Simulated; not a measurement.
## HfC (Fm-3m): optical mode 1 T1u, moving along [-110] against strain, fitted and tested on a withheld row

The database entry behind the starting cell differs from later determinations by our own check (about 0.2 % long), so it need not match the best structure at ambient conditions.

System: HfC (Fm-3m), 1 C and 1 Hf in the cell. From the study “HfC (Fm-3m): modes against uniaxial strain along [110]”.

Method: DFT PBEsol, scalar-relativistic, plane waves, PAW; PAW set soft_1. Settings shared by all rows: cutoff 420 eV, 16×16×16 k-mesh. These are harmonic frequencies at zero temperature: anharmonic shifts, linewidths and thermal expansion are left out. Spin-orbit coupling is left out, which can matter for the heavy elements here. The PAW files were made for PBE; the program adapts parts of them to the functional of the run, but their partial waves stay those of PBE, an approximation that was not tested in this session. Only the zone centre was solved, so an instability at another wavevector cannot show here.

Optical modes are counted from below at rest and tracked from member to member by their patterns, and modes that stay within 0.3 cm⁻¹ of each other stand once; labels, where given, are those at rest; the edges not held and the atoms are relaxed in each cell; all runs use 16×16×16 k points and Methfessel-Paxton smearing of 0.2 eV.

The table, with one value held back:

```tsv
strain (%)	optical mode 1 T1u, moving along [-110] (cm⁻¹)
-4	517.5
-3	502.5
-2	486.5
-1	?
0	452.6
1	435.6
2	419.3
3	403.4
4	387.1
```

Q: What optical mode 1 T1u, moving along [-110] should the row at strain = -1 % hold? Fit a suitable law to the other rows.

**Law.** A mode that keeps its pattern shifts smoothly with strain, linearly at first; a cubic holds the slope and its change. In symbols, ω = c0 + c1 x + c2 x² + c3 x³, x in %, with optical mode 1 T1u, moving along [-110] in cm⁻¹.

**Fit.** Least squares on 8 rows gives c0 = 452.822, c1 = -16.939, c2 = -0.019919 and c3 = 0.040911.

```tsv
strain (%)	computed	fit	computed − fit
-4	517.5	517.64	-0.14
-3	502.5	502.36	0.14
-2	486.5	486.29	0.21
0	452.6	452.82	-0.22
1	435.6	435.90	-0.30
2	419.3	419.19	0.11
3	403.4	402.93	0.47
4	387.1	387.37	-0.27
```

At zero strain the mode shifts by -16.9 cm⁻¹, or -3.74 %, for each percent of strain.

**Prediction.** At strain = -1 % the law predicts 469.70 cm⁻¹. The computed value is 469.8 cm⁻¹, 0.10 above the prediction (under 0.1 % of it). The row lies between fitted rows, so this is an interpolation. The miss is smaller than the rms residual of the fit, 0.26.

Measured cost of this study's runs, whether or not they are used above (PBEsol, HfC, 2 atoms, k-mesh 16×16×16, cutoff 420 eV), all on 4 threads of Arm Neoverse V1, shared host:

| run | runs | wall time |
| --- | --- | --- |
| cell relaxation | 10 | 5.5 to 37 s each |
| DFPT phonons | 9 | 16 to 75 s each |

[Logs are printed without paths, hosts, clocks, repeated set-up lines and the standing remarks that a program may print on its own settings, such as how far it seeks lower states.]

[Hosts, paths, dates, database ids (printed as entryN), source tags and the programs' standing remarks are cut or masked in the printed files.]
